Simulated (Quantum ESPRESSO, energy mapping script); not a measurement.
# VCl2O monolayer: exchange couplings from total energies, part 2 of 2

How strongly do the moments of VCl2O monolayer couple under LDA+U (1.6 eV), QE, GBRV? The plan is to run several orders and fit a Heisenberg model.

LDA with U = 1.6 eV on V d, ortho-atomic projectors; plane waves, U on orthogonalised atomic orbitals unless named otherwise, collinear spin, no spin–orbit coupling.

So far. Step 3 (Order 1: parallel, cell A of 8 atoms): The run ends ferromagnetic.

## (4) Order 2: compensated +−, cell A of 8 atoms

Level of this step: LDA with U = 1.6 eV on V d, ortho-atomic projectors, GBRV potentials (Quantum ESPRESSO).

This order reverses 2 of the 2 neighbours at 3.52 Å and 2 of the 2 neighbours at 3.64 Å, counted for an average magnetic atom.

pw.in reads:

```
&control
  calculation = 'scf'
  prefix = 'pw'
  outdir = './tmp/'
  pseudo_dir = './pseudo/'
  verbosity = 'low'
/
&system
  ibrav = 0
  nat = 8
  ntyp = 4
  ecutwfc = 45
  ecutrho = 360
  nbnd = 46
  occupations = 'smearing'
  smearing = 'fd'
  degauss = 0.00367493
  nspin = 2
  starting_magnetization(1) = 0.1538
  starting_magnetization(2) = -0.1538
/
&electrons
  conv_thr = 2.0e-08
  electron_maxstep = 120
  mixing_beta = 0.3
  mixing_mode = 'plain'
/
ATOMIC_SPECIES
  V1 50.9415 V.upf
  V2 50.9415 V.upf
  Cl 35.4500 Cl.upf
  O 15.9990 O.upf
CELL_PARAMETERS angstrom
  3.64216000 3.51788800 0.00000000
  0.00000000 7.03577600 0.00000000
  0.00000000 0.00000000 18.32939500
ATOMIC_POSITIONS crystal
  V1 0.50000000 0.75000000 0.50000000
  V2 0.50000000 0.25000000 0.50000000
  Cl 0.50000000 0.00000000 0.40917900
  Cl 0.50000000 0.50000000 0.40917900
  Cl 0.50000000 0.00000000 0.59082100
  Cl 0.50000000 0.50000000 0.59082100
  O 0.00000000 0.00000000 0.50000000
  O 0.00000000 0.50000000 0.50000000
K_POINTS automatic
  7 7 1 0 0 0
HUBBARD {ortho-atomic}
U V1-3d 1.6
U V2-3d 1.6
```

Launch:

```
> OMP_NUM_THREADS=1 mpirun -n 4 pw.x -nk 4 -in pw.in > pw.out
```

The log of the run:

```text
[banner, memory and clock lines left out]
Program PWSCF v.7.5 starts
[...]
unit-cell volume          =    3169.6825 (a.u.)^3
     number of atoms/cell      =            8
[...]
number of electrons       =        66.00
     number of Kohn-Sham states=           46
     kinetic-energy cutoff     =      45.0000  Ry
     charge density cutoff     =     360.0000  Ry
     scf convergence threshold =      2.0E-08
[...]
Exchange-correlation= SLA  PZ   NOGX NOGC
[...]
Hubbard projectors: ortho-atomic
     Hubbard parameters of DFT+U (Dudarev formulation) in eV:
[...]
atomic species   magnetization
[...]
8 Sym. Ops., with inversion, found ( 4 have fractional translation)
[...]
number of k points=    16  Fermi-Dirac smearing, width (Ry)=  0.0037
[...]
Number of occupied Hubbard levels =    6.0000
     Atomic wfc used for Hubbard projectors are orthogonalized
[...]
iteration #  1     ecut=    45.00 Ry     beta= 0.30
[...]
Number of occupied Hubbard levels =    5.0746
[...]
total energy              =    -487.74418312 Ry
     estimated scf accuracy    <       2.02982149 Ry
     total magnetization       =    -0.00 Bohr mag/cell
     absolute magnetization    =     2.60 Bohr mag/cell
     iteration #  2     ecut=    45.00 Ry     beta= 0.30
[...]
total energy              =    -487.97897358 Ry
     estimated scf accuracy    <       1.67387207 Ry
     total magnetization       =     0.00 Bohr mag/cell
     absolute magnetization    =     3.31 Bohr mag/cell
     iteration #  3     ecut=    45.00 Ry     beta= 0.30
[...]
total energy              =    -488.24900884 Ry
     estimated scf accuracy    <       0.24769401 Ry
     total magnetization       =    -0.00 Bohr mag/cell
     absolute magnetization    =     2.59 Bohr mag/cell
[...]
total energy              =    -488.27268062 Ry
[...]
iteration # 16     ecut=    45.00 Ry     beta= 0.30
[...]
total energy              =    -488.27268136 Ry
     estimated scf accuracy    <       0.00000021 Ry
     total magnetization       =    -0.00 Bohr mag/cell
     absolute magnetization    =     2.41 Bohr mag/cell
     iteration # 17     ecut=    45.00 Ry     beta= 0.30
[...]
Magnetic moment per site  (integrated on atomic sphere of radius R)
     atom   1 (R=0.148)  charge=  9.2058  magn=  0.7841
     atom   2 (R=0.148)  charge=  9.2058  magn= -0.7841
[...]
eigenvectors (columns):
[...]
occupation matrix ns (before diag.):
[...]
SPIN  2
     eigenvalues:
[...]
eigenvectors (columns):
[...]
occupation matrix ns (before diag.):
[...]
0.262  0.000  0.000  0.503 -0.000
       0.000  0.000  0.000 -0.000  0.288
     Number of occupied Hubbard levels =    6.7602
 ------ SPIN UP ------------
          k = 0.0000 0.0000 0.0000 ( 16193 PWs)   bands (ev):
   -68.2813 -67.2301 -42.6362 -42.3264 -42.2918 -42.0860 -41.0820 -41.0233
   -21.0127 -19.8992 -17.8218 -17.5288 -17.3417 -17.2606  -9.5639  -8.2390
    -7.6738  -7.5551  -7.0348  -6.6649  -6.5299  -6.5210  -6.3237  -6.1128
[...]
-0.3487   1.1568   2.6860   3.0773   3.5136   4.4640
          k =-0.0993 0.1028 0.0000 ( 16142 PWs)   bands (ev):
[...]
-0.4116   1.1362   2.8503   3.2171   3.6655   4.3429
          k =-0.1986 0.2056 0.0000 ( 16135 PWs)   bands (ev):
[...]
-0.1315   1.0639   3.2611   3.5974   4.0895   4.7379
          k =-0.2979 0.3084 0.0000 ( 16160 PWs)   bands (ev):
[...]
k = 0.1986 0.0000 0.0000 ( 16173 PWs)   bands (ev):
[...]
k = 0.0000 0.2056 0.0000 ( 16162 PWs)   bands (ev):
[...]
k = 0.4965-0.3084 0.0000 ( 16167 PWs)   bands (ev):
[...]
k = 0.3972-0.2056 0.0000 ( 16163 PWs)   bands (ev):
[...]
k = 0.2979-0.1028 0.0000 ( 16170 PWs)   bands (ev):
[...]
------ SPIN DOWN ----------
[...]
k =-0.2979 0.3084 0.0000 ( 16160 PWs)   bands (ev):
[...]
k =-0.0993 0.3084 0.0000 ( 16148 PWs)   bands (ev):
[...]
k = 0.3972 0.0000 0.0000 ( 16125 PWs)   bands (ev):
[...]
k = 0.4965-0.1028 0.0000 ( 16153 PWs)   bands (ev):
[...]
k = 0.5958 0.0000 0.0000 ( 16170 PWs)   bands (ev):
[...]
-0.3612   1.1563   4.3166   4.6179   4.8633   5.2415
          k = 0.6951-0.1028 0.0000 ( 16156 PWs)   bands (ev):
[...]
-5.9296  -5.3689  -5.1901  -5.1190  -4.9672  -4.7336  -4.7025  -4.3910
    -3.9907  -2.9148  -2.3439  -1.4515  -1.0741  -0.7032  -0.5224  -0.4965
    -0.4252   1.2672   4.3720   4.5574   4.8978   5.0790
     the Fermi energy is    -3.2822 ev
!    total energy              =    -488.27268138 Ry
     estimated scf accuracy    <          1.6E-09 Ry
     smearing contrib. (-TS)   =      -0.00000467 Ry
     internal energy E=F+TS    =    -488.27267672 Ry
     The total energy is F=E-TS. E is the sum of the following terms:
     one-electron contribution =   -2310.58576818 Ry
     hartree contribution      =    1157.20623075 Ry
     xc contribution           =     -90.10970163 Ry
     ewald contribution        =     755.01493484 Ry
     Hubbard energy            =       0.20162749 Ry
     total magnetization       =    -0.00 Bohr mag/cell
     absolute magnetization    =     2.41 Bohr mag/cell
     convergence has been achieved in  17 iterations
```

The job ended after 3.8 min (4 MPI ranks of Arm Neoverse V2, shared host; peak memory 2.8 GiB).

Spin moment in the sphere by atom:

| atom | spin moment in the sphere (μB) |
| --- | --- |
| V1 | 0.784 |
| V2 | -0.784 |
| Cl3 | 0.000 |
| Cl4 | 0.000 |
| Cl5 | 0.000 |
| Cl6 | 0.000 |
| O7 | 0.000 |
| O8 | 0.000 |

The run ends antiferromagnetic, 1.88 meV a magnetic atom below the parallel order of its cell, a difference that unlike orbital or electronic states can set, not exchange alone.

## (5) Parallel start in cell B (8 atoms)

The parallel order again, as the reference for this cell.

This run holds the same structure in another cell (a 5.064 → 7.284 Å, b 7.036 → 3.518 Å, γ 46.0 → 90.0°).

pw.in reads:

```
&control
  calculation = 'scf'
  prefix = 'pw'
  outdir = './tmp/'
  pseudo_dir = './pseudo/'
  verbosity = 'low'
/
&system
  ibrav = 0
  nat = 8
  ntyp = 3
  ecutwfc = 45
  ecutrho = 360
  nbnd = 48
  occupations = 'smearing'
  smearing = 'fd'
  degauss = 0.00367493
  nspin = 2
  starting_magnetization(1) = 0.1538
/
&electrons
  conv_thr = 2.0e-08
  electron_maxstep = 120
  mixing_beta = 0.3
  mixing_mode = 'plain'
/
ATOMIC_SPECIES
  V 50.9415 V.upf
  Cl 35.4500 Cl.upf
  O 15.9990 O.upf
CELL_PARAMETERS angstrom
  7.28432000 0.00000000 0.00000000
  0.00000000 3.51788800 0.00000000
  0.00000000 0.00000000 18.32939500
ATOMIC_POSITIONS crystal
  V 0.25000000 0.00000000 0.50000000
  V 0.75000000 0.00000000 0.50000000
  Cl 0.25000000 0.50000000 0.40917900
  Cl 0.75000000 0.50000000 0.40917900
  Cl 0.25000000 0.50000000 0.59082100
  Cl 0.75000000 0.50000000 0.59082100
  O 0.00000000 0.00000000 0.50000000
  O 0.50000000 0.00000000 0.50000000
K_POINTS automatic
  4 7 1 0 0 0
HUBBARD {ortho-atomic}
U V-3d 1.6
```

The log of the run:

```text
[banner, memory and clock lines left out]
Program PWSCF v.7.5 starts
[...]
unit-cell volume          =    3169.6825 (a.u.)^3
     number of atoms/cell      =            8
[...]
number of electrons       =        66.00
     number of Kohn-Sham states=           48
     kinetic-energy cutoff     =      45.0000  Ry
     charge density cutoff     =     360.0000  Ry
[...]
The total energy is F=E-TS. E is the sum of the following terms:
     one-electron contribution =   -2310.67082730 Ry
     hartree contribution      =    1157.30551489 Ry
     xc contribution           =     -90.12225341 Ry
     ewald contribution        =     755.01493484 Ry
     Hubbard energy            =       0.20032573 Ry
     total magnetization       =     2.00 Bohr mag/cell
     absolute magnetization    =     2.79 Bohr mag/cell
     convergence has been achieved in  15 iterations
[key lines of the parts left out:]
!    total energy              =    -488.27241222 Ry
the Fermi energy is    -3.4355 ev
```

It took 2.3 min on 4 MPI ranks; peak memory 2.6 GiB.

The run ends ferromagnetic. For each magnetic atom its energy differs from the parallel run of the first cell by 0.30 meV, an error that one common reference would have brought in.

## (6) Run 4 (compensated +−; cell B, 8 atoms)

This order reverses 0 of the 2 neighbours at 3.52 Å and 2 of the 2 neighbours at 3.64 Å, counted for an average magnetic atom.

Changes to pw.in since step 5:

```diff
@@ -10,6 +10,6 @@
   nat = 8
-  ntyp = 3
+  ntyp = 4
   ecutwfc = 45
   ecutrho = 360
-  nbnd = 48
+  nbnd = 46
   occupations = 'smearing'
@@ -19,2 +19,3 @@
   starting_magnetization(1) = 0.1538
+  starting_magnetization(2) = -0.1538
 /
@@ -27,3 +28,4 @@
 ATOMIC_SPECIES
-  V 50.9415 V.upf
+  V1 50.9415 V.upf
+  V2 50.9415 V.upf
   Cl 35.4500 Cl.upf
@@ -35,4 +37,4 @@
 ATOMIC_POSITIONS crystal
-  V 0.25000000 0.00000000 0.50000000
-  V 0.75000000 0.00000000 0.50000000
+  V1 0.25000000 0.00000000 0.50000000
+  V2 0.75000000 0.00000000 0.50000000
   Cl 0.25000000 0.50000000 0.40917900
@@ -46,2 +48,3 @@
 HUBBARD {ortho-atomic}
-U V-3d 1.6
+U V1-3d 1.6
+U V2-3d 1.6
```

The log of the run:

```text
[banner, memory and clock lines left out]
Program PWSCF v.7.5 starts
[...]
unit-cell volume          =    3169.6825 (a.u.)^3
     number of atoms/cell      =            8
[...]
number of electrons       =        66.00
     number of Kohn-Sham states=           46
     kinetic-energy cutoff     =      45.0000  Ry
     charge density cutoff     =     360.0000  Ry
[...]
The total energy is F=E-TS. E is the sum of the following terms:
     one-electron contribution =   -2310.64177732 Ry
     hartree contribution      =    1157.27212812 Ry
     xc contribution           =     -90.11722527 Ry
     ewald contribution        =     755.01493484 Ry
     Hubbard energy            =       0.20028668 Ry
     total magnetization       =     0.00 Bohr mag/cell
     absolute magnetization    =     2.45 Bohr mag/cell
     convergence has been achieved in  16 iterations
[key lines of the parts left out:]
!    total energy              =    -488.27165928 Ry
the Fermi energy is    -3.2793 ev
```

The job ended after 2.5 min (4 MPI ranks; peak memory 2.6 GiB).

The run ends antiferromagnetic, 4.78 meV a magnetic atom above the parallel order of its cell, a difference that unlike orbital or electronic states can set, not exchange alone.

## (7) Run 5 (parallel; cell C, 8 atoms)

The parallel order again, as the reference for this cell.

This run holds the same structure in another cell (a 7.284 → 3.642 Å, b 3.518 → 7.036 Å).

pw.in reads:

```
&control
  calculation = 'scf'
  prefix = 'pw'
  outdir = './tmp/'
  pseudo_dir = './pseudo/'
  verbosity = 'low'
/
&system
  ibrav = 0
  nat = 8
  ntyp = 3
  ecutwfc = 45
  ecutrho = 360
  nbnd = 48
  occupations = 'smearing'
  smearing = 'fd'
  degauss = 0.00367493
  nspin = 2
  starting_magnetization(1) = 0.1538
/
&electrons
  conv_thr = 2.0e-08
  electron_maxstep = 120
  mixing_beta = 0.3
  mixing_mode = 'plain'
/
ATOMIC_SPECIES
  V 50.9415 V.upf
  Cl 35.4500 Cl.upf
  O 15.9990 O.upf
CELL_PARAMETERS angstrom
  3.64216000 0.00000000 0.00000000
  0.00000000 7.03577600 0.00000000
  0.00000000 0.00000000 18.32939500
ATOMIC_POSITIONS crystal
  V 0.50000000 0.00000000 0.50000000
  V 0.50000000 0.50000000 0.50000000
  Cl 0.50000000 0.25000000 0.40917900
  Cl 0.50000000 0.75000000 0.40917900
  Cl 0.50000000 0.25000000 0.59082100
  Cl 0.50000000 0.75000000 0.59082100
  O 0.00000000 0.00000000 0.50000000
  O 0.00000000 0.50000000 0.50000000
K_POINTS automatic
  7 4 1 0 0 0
HUBBARD {ortho-atomic}
U V-3d 1.6
```

The log of the run:

```text
[banner, memory and clock lines left out]
Program PWSCF v.7.5 starts
[...]
unit-cell volume          =    3169.6825 (a.u.)^3
     number of atoms/cell      =            8
[...]
number of electrons       =        66.00
     number of Kohn-Sham states=           48
     kinetic-energy cutoff     =      45.0000  Ry
     charge density cutoff     =     360.0000  Ry
[...]
The total energy is F=E-TS. E is the sum of the following terms:
     one-electron contribution =   -2310.67053699 Ry
     hartree contribution      =    1157.30516034 Ry
     xc contribution           =     -90.12219682 Ry
     ewald contribution        =     755.01493484 Ry
     Hubbard energy            =       0.20037930 Ry
     total magnetization       =     2.00 Bohr mag/cell
     absolute magnetization    =     2.79 Bohr mag/cell
     convergence has been achieved in  16 iterations
[key lines of the parts left out:]
!    total energy              =    -488.27239051 Ry
the Fermi energy is    -3.4552 ev
```

It took 2.4 min on 4 MPI ranks; peak memory 2.6 GiB; 9.4 min of CPU time.

The run ends ferromagnetic. For each magnetic atom its energy differs from the parallel run of the first cell by 0.53 meV, an error that one common reference would have brought in.

## (8) Run 6 (compensated +−; cell C, 8 atoms)

This order reverses 2 of the 2 neighbours at 3.52 Å and 0 of the 2 neighbours at 3.64 Å, counted for an average magnetic atom.

Changes to pw.in since step 7:

```diff
@@ -10,6 +10,6 @@
   nat = 8
-  ntyp = 3
+  ntyp = 4
   ecutwfc = 45
   ecutrho = 360
-  nbnd = 48
+  nbnd = 46
   occupations = 'smearing'
@@ -19,2 +19,3 @@
   starting_magnetization(1) = 0.1538
+  starting_magnetization(2) = -0.1538
 /
@@ -27,3 +28,4 @@
 ATOMIC_SPECIES
-  V 50.9415 V.upf
+  V1 50.9415 V.upf
+  V2 50.9415 V.upf
   Cl 35.4500 Cl.upf
@@ -35,4 +37,4 @@
 ATOMIC_POSITIONS crystal
-  V 0.50000000 0.00000000 0.50000000
-  V 0.50000000 0.50000000 0.50000000
+  V1 0.50000000 0.00000000 0.50000000
+  V2 0.50000000 0.50000000 0.50000000
   Cl 0.50000000 0.25000000 0.40917900
@@ -46,2 +48,3 @@
 HUBBARD {ortho-atomic}
-U V-3d 1.6
+U V1-3d 1.6
+U V2-3d 1.6
```

The log of the run:

```text
[banner, memory and clock lines left out]
Program PWSCF v.7.5 starts
[...]
unit-cell volume          =    3169.6825 (a.u.)^3
     number of atoms/cell      =            8
[...]
number of electrons       =        66.00
     number of Kohn-Sham states=           46
     kinetic-energy cutoff     =      45.0000  Ry
     charge density cutoff     =     360.0000  Ry
[...]
The total energy is F=E-TS. E is the sum of the following terms:
     one-electron contribution =   -2310.59759661 Ry
     hartree contribution      =    1157.22191679 Ry
     xc contribution           =     -90.11362112 Ry
     ewald contribution        =     755.01493484 Ry
     Hubbard energy            =       0.20140274 Ry
     total magnetization       =    -0.00 Bohr mag/cell
     absolute magnetization    =     2.67 Bohr mag/cell
     convergence has been achieved in  17 iterations
[key lines of the parts left out:]
!    total energy              =    -488.27298232 Ry
the Fermi energy is    -3.3533 ev
```

It took 2.6 min on 4 MPI ranks; peak memory 2.6 GiB.

The run ends antiferromagnetic, 4.41 meV a magnetic atom below the parallel order of its cell, a difference that unlike orbital or electronic states can set, not exchange alone.

## (9) Mapping onto a Heisenberg model

Each energy difference is a sum of couplings weighted by the pairs that the order reverses. A few near shells are fitted to the differences by least squares. Energies are those extrapolated to zero occupation width, not the free energies F.

The orders side by side; each is measured from the parallel order in the same cell and on the same mesh:

| order | atoms | energy (meV a magnetic atom) | moments (μB) | moments kept as typed | opposed neighbours at 3.52, 3.64 Å |
| --- | --- | --- | --- | --- | --- |
| parallel in cell A | 8 | 0.00 | 0.83 | yes | 0, 0 |
| compensated +− in cell A | 8 | -1.88 | 0.78 | yes | 2, 2 |
| parallel in cell B | 8 | 0.00 | 0.83 | yes | 0, 0 |
| compensated +− in cell B | 8 | 4.78 | 0.81 | yes | 0, 2 |
| parallel in cell C | 8 | 0.00 | 0.83 | yes | 0, 0 |
| compensated +− in cell C | 8 | -4.41 | 0.80 | yes | 2, 0 |

Couplings from the energies, with E = −Σ J e·e over ordered pairs:

| pair | distance (Å) | neighbours | J (meV) |
| --- | --- | --- | --- |
| V–V | 3.52 | 2 | -1.29 |
| V–V | 3.64 | 2 | 1.01 |

## (10) Summary of results

| Quantity | Value |
| --- | --- |
| couplings | not to be trusted |

**Reading.** The warning signs here (open shells started apart) can come from unlike orbital states, and these open shells were not started from one set of occupation matrices, so the fitted couplings are not taken as the crystal's.

[Logs and program files are shortened in this print: banners, set-up blocks, solver, clock and traceback lines can be left out without a mark of their own.]

[Logs are printed without paths, hosts, clocks, repeated set-up lines and the standing remarks that a program may print on its own settings, such as how far it seeks lower states.]

[Hosts, paths, dates, database ids (printed as entryN), source tags and the programs' standing remarks are cut or masked in the printed files.]

[Where a cell is said to come from a database of computed structures, the database is the Materials Project.]
